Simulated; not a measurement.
## The substitutional impurity vanadium_P in Mg2P2O7 (C2/m) at charge 0

Wanted: the geometry of vanadium_P at charge 0 in Mg2P2O7 (C2/m), and the states that it brings. We take a cell of 88 host atoms with 1 P taken out and 1 V put in.

Calculated with an electronic-structure code; plane-wave PAW DFT, PBEsol and r2SCAN; relaxation and single points of a defect supercell.

Most raw output is cut from this account.

### 1. Starting point

The cell holds 88 atoms: 16 Mg, 15 P, 56 O and 1 V. Its edges and angles: a = 10.531 Å, b = 10.531 Å, c = 9.025 Å, α = 98.2°, β = 98.2°, γ = 104.3°. It derives from Mg2P2O7 (space group C2/m). Nearest the centre at fractional (0.389, 0.389, 0.547): V14 at 0.00 Å, O10 at 1.53 Å, O16 at 1.53 Å, O19 at 1.53 Å, O86 at 1.58 Å, O22 at 2.74 Å, P70 at 3.16 Å, Mg12 at 3.26 Å.

Known beforehand: the electronic dielectric constant, (2.89, 2.75, 2.76), and the static one, principal values (6.64, 8.20, 11.97), from a response run on this crystal (DFPT, PBEsol) at that run's own cell.

The cell's shortest repeat is 9.0 Å.

### 2. Relaxation, PBEsol

Each atom starts 0.05 Å or so off its site in a random direction: a symmetric start keeps its symmetry, and would miss off-centre moves and Jahn–Teller distortions. Forces are taken at one point at (¼, ¼, ¼).

The input, q0.relax/input.yaml:

```yaml
crystal:
  lattice:
    - [6.46385551, -8.31415728, 0.00417222]
    - [6.46385551, 8.31415728, 0.00417222]
    - [-2.10661701, 0.0, 8.7754908]
  atoms:
    - { symbol: Mg, position: [0.34413381, 0.15586619, 0.25] }
    - { symbol: Mg, position: [0.15586619, 0.34413381, 0.25] }
    - { symbol: P, position: [0.38944962, 0.38944962, 0.04690679] }
    - { symbol: P, position: [0.11055038, 0.11055038, 0.45309321] }
    - { symbol: O, position: [0.46271101, 0.30976948, 0.14011522] }
    - { symbol: O, position: [0.19023052, 0.03728899, 0.35988478] }
    - { symbol: O, position: [0.03728899, 0.19023052, 0.35988478] }
    - { symbol: O, position: [0.30976948, 0.46271101, 0.14011522] }
    - { symbol: O, position: [0.0, 0.0, 0.0] }
    - { symbol: O, position: [0.30885564, 0.30885564, 0.39301485] }
    - { symbol: O, position: [0.19114436, 0.19114436, 0.10698515] }
    - { symbol: Mg, position: [0.34413381, 0.15586619, 0.75] }
    - { symbol: Mg, position: [0.15586619, 0.34413381, 0.75] }
    - { symbol: V, position: [0.38944962, 0.38944962, 0.54690679] }
    - { symbol: P, position: [0.11055038, 0.11055038, 0.95309321] }
    - { symbol: O, position: [0.46271101, 0.30976948, 0.64011522] }
    - { symbol: O, position: [0.19023052, 0.03728899, 0.85988478] }
    - { symbol: O, position: [0.03728899, 0.19023052, 0.85988478] }
    - { symbol: O, position: [0.30976948, 0.46271101, 0.64011522] }
    - { symbol: O, position: [0.0, 0.0, 0.5] }
    - { symbol: O, position: [0.30885564, 0.30885564, 0.89301485] }
    - { symbol: O, position: [0.19114436, 0.19114436, 0.60698515] }
    - { symbol: Mg, position: [0.34413381, 0.65586619, 0.25] }
    - { symbol: Mg, position: [0.15586619, 0.84413381, 0.25] }
    - { symbol: P, position: [0.38944962, 0.88944962, 0.04690679] }
    - { symbol: P, position: [0.11055038, 0.61055038, 0.45309321] }
    - { symbol: O, position: [0.46271101, 0.80976948, 0.14011522] }
    - { symbol: O, position: [0.19023052, 0.53728899, 0.35988478] }
    - { symbol: O, position: [0.03728899, 0.69023052, 0.35988478] }
    - { symbol: O, position: [0.30976948, 0.96271101, 0.14011522] }
    - { symbol: O, position: [0.0, 0.5, 0.0] }
    - { symbol: O, position: [0.30885564, 0.80885564, 0.39301485] }
    - { symbol: O, position: [0.19114436, 0.69114436, 0.10698515] }
    - { symbol: Mg, position: [0.34413381, 0.65586619, 0.75] }
    - { symbol: Mg, position: [0.15586619, 0.84413381, 0.75] }
    - { symbol: P, position: [0.38944962, 0.88944962, 0.54690679] }
    - { symbol: P, position: [0.11055038, 0.61055038, 0.95309321] }
    - { symbol: O, position: [0.46271101, 0.80976948, 0.64011522] }
    - { symbol: O, position: [0.19023052, 0.53728899, 0.85988478] }
    - { symbol: O, position: [0.03728899, 0.69023052, 0.85988478] }
    - { symbol: O, position: [0.30976948, 0.96271101, 0.64011522] }
    - { symbol: O, position: [0.0, 0.5, 0.5] }
    - { symbol: O, position: [0.30885564, 0.80885564, 0.89301485] }
    - { symbol: O, position: [0.19114436, 0.69114436, 0.60698515] }
    - { symbol: Mg, position: [0.84413381, 0.15586619, 0.25] }
    - { symbol: Mg, position: [0.65586619, 0.34413381, 0.25] }
    - { symbol: P, position: [0.88944962, 0.38944962, 0.04690679] }
    - { symbol: P, position: [0.61055038, 0.11055038, 0.45309321] }
    - { symbol: O, position: [0.96271101, 0.30976948, 0.14011522] }
    - { symbol: O, position: [0.69023052, 0.03728899, 0.35988478] }
    - { symbol: O, position: [0.53728899, 0.19023052, 0.35988478] }
    - { symbol: O, position: [0.80976948, 0.46271101, 0.14011522] }
    - { symbol: O, position: [0.5, 0.0, 0.0] }
    - { symbol: O, position: [0.80885564, 0.30885564, 0.39301485] }
    - { symbol: O, position: [0.69114436, 0.19114436, 0.10698515] }
    - { symbol: Mg, position: [0.84413381, 0.15586619, 0.75] }
    - { symbol: Mg, position: [0.65586619, 0.34413381, 0.75] }
    - { symbol: P, position: [0.88944962, 0.38944962, 0.54690679] }
    - { symbol: P, position: [0.61055038, 0.11055038, 0.95309321] }
    - { symbol: O, position: [0.96271101, 0.30976948, 0.64011522] }
    - { symbol: O, position: [0.69023052, 0.03728899, 0.85988478] }
    - { symbol: O, position: [0.53728899, 0.19023052, 0.85988478] }
    - { symbol: O, position: [0.80976948, 0.46271101, 0.64011522] }
    - { symbol: O, position: [0.5, 0.0, 0.5] }
    - { symbol: O, position: [0.80885564, 0.30885564, 0.89301485] }
    - { symbol: O, position: [0.69114436, 0.19114436, 0.60698515] }
    - { symbol: Mg, position: [0.84413381, 0.65586619, 0.25] }
    - { symbol: Mg, position: [0.65586619, 0.84413381, 0.25] }
    - { symbol: P, position: [0.88944962, 0.88944962, 0.04690679] }
    - { symbol: P, position: [0.61055038, 0.61055038, 0.45309321] }
    - { symbol: O, position: [0.96271101, 0.80976948, 0.14011522] }
    - { symbol: O, position: [0.69023052, 0.53728899, 0.35988478] }
    - { symbol: O, position: [0.53728899, 0.69023052, 0.35988478] }
    - { symbol: O, position: [0.80976948, 0.96271101, 0.14011522] }
    - { symbol: O, position: [0.5, 0.5, 0.0] }
    - { symbol: O, position: [0.80885564, 0.80885564, 0.39301485] }
    - { symbol: O, position: [0.69114436, 0.69114436, 0.10698515] }
    - { symbol: Mg, position: [0.84413381, 0.65586619, 0.75] }
    - { symbol: Mg, position: [0.65586619, 0.84413381, 0.75] }
    - { symbol: P, position: [0.88944962, 0.88944962, 0.54690679] }
    - { symbol: P, position: [0.61055038, 0.61055038, 0.95309321] }
    - { symbol: O, position: [0.96271101, 0.80976948, 0.64011522] }
    - { symbol: O, position: [0.69023052, 0.53728899, 0.85988478] }
    - { symbol: O, position: [0.53728899, 0.69023052, 0.85988478] }
    - { symbol: O, position: [0.80976948, 0.96271101, 0.64011522] }
    - { symbol: O, position: [0.5, 0.5, 0.5] }
    - { symbol: O, position: [0.80885564, 0.80885564, 0.89301485] }
    - { symbol: O, position: [0.69114436, 0.69114436, 0.60698515] }
  host:
    repeats: [2, 2, 2]
    atoms:
      - { symbol: Mg, position: [0.68826762, 0.31173238, 0.5] }
      - { symbol: Mg, position: [0.31173238, 0.68826762, 0.5] }
      # ... 9 more atoms of the perfect host
basis:
  ecutwfc: 420
  xc_grid: 2
hamiltonian:
  xc: pbesol
kpoints:
  mp_grid: { grid: [1, 1, 1], shift: [0.25, 0.25, 0.25] }
scf:
  occupations: { method: fixed }
  max_iter: 100
output:
  forces: true
  charged_corrections:
    epsilon: [2.89, 2.75, 2.76]
    static_epsilon: [[10.54, 0.0, -2.36], [0.0, 8.2, 0.0], [-2.36, 0.0, 8.07]]
    defect_position: [0.38945, 0.38945, 0.546907]
relax:
  f_tol: 0.02
  max_steps: 80
  random_displacement: { amplitude: 0.05, seed: 6062 }
checkpoint:
  write: "../q0.relax.run"
  compress: false
  write_wavefunctions: true
  write_every: 100000
```

On the command line:

```sh
$ dft run input.yaml --threads 4 --pin off --max-ram 7536MiB --backend cpu --events-out ev --progress --plain --runs-dir out
```

It took 3.8 min on 4 threads of Arm Neoverse V1, shared host; peak memory 2.2 GiB; 14 min of CPU time.

Step by step:

```csv
step,energy less that of the first step (eV),largest force component (eV/Å)
1,0.0000,9.4957
2,-3.4669,3.6046
3,-4.9060,1.0796
4,-4.8998,0.8109
5,-5.0121,0.1525
6,-5.0243,0.0768
7,-5.0275,0.0616
8,-5.0341,0.1691
9,-5.0416,0.0277
10,-5.0423,0.0149
11,-5.0422,0.0157
```

Relaxation step 4 was tried and not accepted.

The atoms that moved most (Å, from the sites as typed, ahead of the random displacement, the mean shift of all atoms taken out):

```csv
atom,dx,dy,dz,length
O31,-0.014,0.491,0.081,0.498
O53,-0.014,-0.471,0.055,0.475
O39,-0.277,0.088,0.097,0.306
O62,-0.245,-0.086,0.087,0.274
O19,-0.093,0.145,0.145,0.225
O16,-0.090,-0.139,0.138,0.216
O42,-0.001,-0.207,-0.003,0.207
O64,0.000,0.204,-0.007,0.205
```

The largest force component ends at 0.0157 eV/Å, within the tolerance of 0.02 eV/Å. The energy fell by 5.04 eV, counted from the randomly displaced start.

Neighbours of V14 at the end:

```csv
atom,distance (Å)
O10,1.687
O16,1.691
O19,1.693
O86,1.757
O22,2.460
Mg13,3.230
Mg12,3.231
O28,3.310
O51,3.319
P70,3.322
Mg34,3.332
Mg2,3.336
Mg1,3.338
Mg57,3.341
```

### 3. Single point

The relaxed structure is kept and the sampling changed to a 2×2×2 shifted mesh. This run also reports how far each state near the gap is spread.

The sampling is now a 2×2×2 shifted mesh.

The input, q0.point/input.yaml:

```yaml
crystal:
  checkpoint: "../q0.relax.run"
  host: checkpoint
basis:
  ecutwfc: 420
  xc_grid: 2
hamiltonian:
  xc: pbesol
kpoints:
  mp_grid: { grid: [2, 2, 2], shift: [0.5, 0.5, 0.5] }
scf:
  occupations: { method: fermi_dirac, width: 0.01 }
  max_iter: 100
output:
  forces: true
  eigenvalues: true
  charged_corrections:
    epsilon: [2.89, 2.75, 2.76]
    static_epsilon: [[10.54, 0.0, -2.36], [0.0, 8.2, 0.0], [-2.36, 0.0, 8.07]]
    defect_position: [0.38945, 0.38945, 0.546907]
  eigenstates: { localisation: true }
  populations: true
  band_densities: [{ bands: [v1, v1] }, { bands: [c1, c1] }]
  write_density: true
  write_potential: true
  volumetric_format: npy
  elf: true
checkpoint:
  read: "../q0.relax.run"
  write: "../q0.point.run"
  compress: false
  write_wavefunctions: false
  write_every: 100000
```

Run time: 3.3 min. Hardware: 4 threads; peak memory 5.7 GiB; 13 min of CPU time.

Under PBEsol at a 2×2×2 shifted mesh the largest force component on this structure is 0.02 eV/Å.

States next to the filling edge at the first k-point, on the run's own zero (eigenstates.tsv). The participation number counts the atoms that a state is spread over, of 88; bands count from 0.

```csv
spin,band,energy (eV),occupation,participation,largest share on,share
both,286,5.000,2.00,33.2,O77,0.07
both,287,5.063,2.00,18.4,O10,0.13
both,288,5.101,2.00,23.8,O82,0.09
both,289,5.121,2.00,21.0,O73,0.12
both,290,5.129,2.00,27.3,O39,0.09
both,291,5.201,2.00,17.0,O39,0.11
both,292,8.499,0.00,2.0,V14,0.69
both,293,8.738,0.00,2.2,V14,0.66
both,294,10.056,0.00,2.3,V14,0.65
both,295,10.487,0.00,2.6,V14,0.60
both,296,10.554,0.00,2.6,V14,0.60
```

Under PBEsol at the first k-point of a 2×2×2 shifted mesh, the highest filled state is spread over 17 of 88 atoms, and the lowest empty one, 3.30 eV above it, is spread over 2 of 88 atoms.

Löwdin populations of the atoms near the centre, and their excess over far atoms of the same element, which can also hold differences between inequivalent host sites (the log counts sites from 0):

```csv
atom,distance from the centre (Å),electrons,excess
V14,0.13,11.664,-
O86,1.63,6.701,-0.239
O10,1.68,6.827,-0.113
O16,1.74,6.820,-0.120
O19,1.74,6.821,-0.119
O22,2.58,6.950,0.010
P70,3.20,2.855,0.007
O28,3.28,6.964,0.024
```

Smooth density of the highest filled band in the ab plane at fractional z = 0.547, through the centre, with atoms of V and O and P within 0.45 Å of it.

Values in units of 1e-3 Å⁻³, 13 rows by 16 columns, each cell a mean:
```
0.3 0.1 0.1 1.6 5.2 1.6 0.0 0.0 0.0 0.0 0.1 1.5 6.9 3.1 0.1 0.1
0.4 0.1 0.1 0.8 1.4 0.3 0.1 0.4 0.2 0.0 0.1 0.6 1.1 0.3 0.1 0.6
2.1 0.2 0.1 0.1 0.0 0.0 1.0 3.4 0.9 0.1 0.1 0.3 0.1 0.1 2.1 7.1
0.5 0.1 0.6 0.4 0.2 0.1 0.6 0.9 0.2 0.1 1.6 2.7 0.7 0.1 1.5 2.6
0.0 0.1 0.3 0.9 0.2 0.0 0.1 0.0 0.0 0.1 0.6 1.7 0.4 0.0 0.1 0.1
0.0 0.0 0.1 0.1 0.2 0.1 0.0 0.2 1.6 0.3 0.1 0.1 0.2 0.2 0.0 0.0
0.3 0.1 0.0 0.7 2.4 0.9 0.1 0.3 2.0 0.3 0.0 0.4 2.4 1.8 0.1 0.0
0.1 0.0 0.1 1.2 2.5 1.0 1.1 0.1 0.0 0.0 0.1 0.6 2.4 1.1 0.1 0.0
0.5 0.0 0.0 0.1 0.2 0.4 1.2 1.1 0.5 0.1 0.0 0.1 0.1 0.1 0.8 2.0
1.0 0.1 0.2 0.7 0.2 0.1 1.5 3.1 0.8 0.1 0.3 0.3 0.0 0.2 3.3 5.9
0.1 0.1 0.4 1.5 0.4 0.1 0.4 0.5 0.1 0.1 0.6 0.7 0.1 0.2 0.9 0.8
0.1 0.0 0.1 0.2 0.0 0.0 0.0 0.1 0.0 0.0 0.1 0.2 0.1 0.1 0.1 0.1
1.2 0.3 0.0 0.2 0.7 0.4 0.0 0.2 0.2 0.0 0.0 0.3 1.6 1.3 0.1 0.3
```
Columns run along a (10.5 Å), rows up along b (10.5 Å). Atoms in or near the plane, at fractional coordinates: V at (0.38, 0.38), O at (0.01, 0.01), O at (0.20, 0.20), P at (0.39, 0.89), O at (0.01, 0.49), P at (0.89, 0.39), O at (0.49, 0.01), P at (0.89, 0.89), O at (0.51, 0.51).

Smooth density of the lowest empty band in the ab plane at fractional z = 0.547, through the centre, with atoms of V and O and P within 0.45 Å of it.

Values in Å⁻³, 13 rows by 16 columns, each cell a mean:
```
0.0 0.0 0.0 0.0 0.0 0.0 0.0 0.0 0.0 0.0 0.0 0.0 0.0 0.0 0.0 0.0
0.0 0.0 0.0 0.0 0.0 0.0 0.0 0.0 0.0 0.0 0.0 0.0 0.0 0.0 0.0 0.0
0.0 0.0 0.0 0.0 0.0 0.0 0.0 0.0 0.0 0.0 0.0 0.0 0.0 0.0 0.0 0.0
0.0 0.0 0.0 0.0 0.0 0.0 0.0 0.0 0.0 0.0 0.0 0.0 0.0 0.0 0.0 0.0
0.0 0.0 0.0 0.0 0.0 0.0 0.0 0.0 0.0 0.0 0.0 0.0 0.0 0.0 0.0 0.0
0.0 0.0 0.0 0.0 0.0 0.0 0.0 0.0 0.0 0.0 0.0 0.0 0.0 0.0 0.0 0.0
0.0 0.0 0.0 0.0 0.0 0.0 0.2 0.0 0.0 0.0 0.0 0.0 0.0 0.0 0.0 0.0
0.0 0.0 0.0 0.0 0.0 0.5 1.2 0.3 0.0 0.0 0.0 0.0 0.0 0.0 0.0 0.0
0.0 0.0 0.0 0.0 0.1 0.7 0.9 0.1 0.0 0.0 0.0 0.0 0.0 0.0 0.0 0.0
0.0 0.0 0.0 0.0 0.0 0.1 0.0 0.0 0.0 0.0 0.0 0.0 0.0 0.0 0.0 0.0
0.0 0.0 0.0 0.0 0.0 0.0 0.0 0.0 0.0 0.0 0.0 0.0 0.0 0.0 0.0 0.0
0.0 0.0 0.0 0.0 0.0 0.0 0.0 0.0 0.0 0.0 0.0 0.0 0.0 0.0 0.0 0.0
0.0 0.0 0.0 0.0 0.0 0.0 0.0 0.0 0.0 0.0 0.0 0.0 0.0 0.0 0.0 0.0
```
Columns run along a (10.5 Å), rows up along b (10.5 Å). Atoms in or near the plane, at fractional coordinates: V at (0.38, 0.38), O at (0.01, 0.01), O at (0.20, 0.20), P at (0.39, 0.89), O at (0.01, 0.49), P at (0.89, 0.39), O at (0.49, 0.01), P at (0.89, 0.89), O at (0.51, 0.51).

[end of part 1 of 2]

[Logs are printed without paths, hosts, clocks, repeated set-up lines and the standing remarks that a program may print on its own settings, such as how far it seeks lower states.]

[Hosts, paths, dates, database ids (printed as entryN), source tags and the programs' standing remarks are cut or masked in the printed files.]

[A defect's name tells the site on which it was built; relaxed atoms can leave that site.]

[For some hosts the program warned that the k-mesh of the response run may be too coarse for force constants and the static dielectric constant; such warnings are not shown here.]
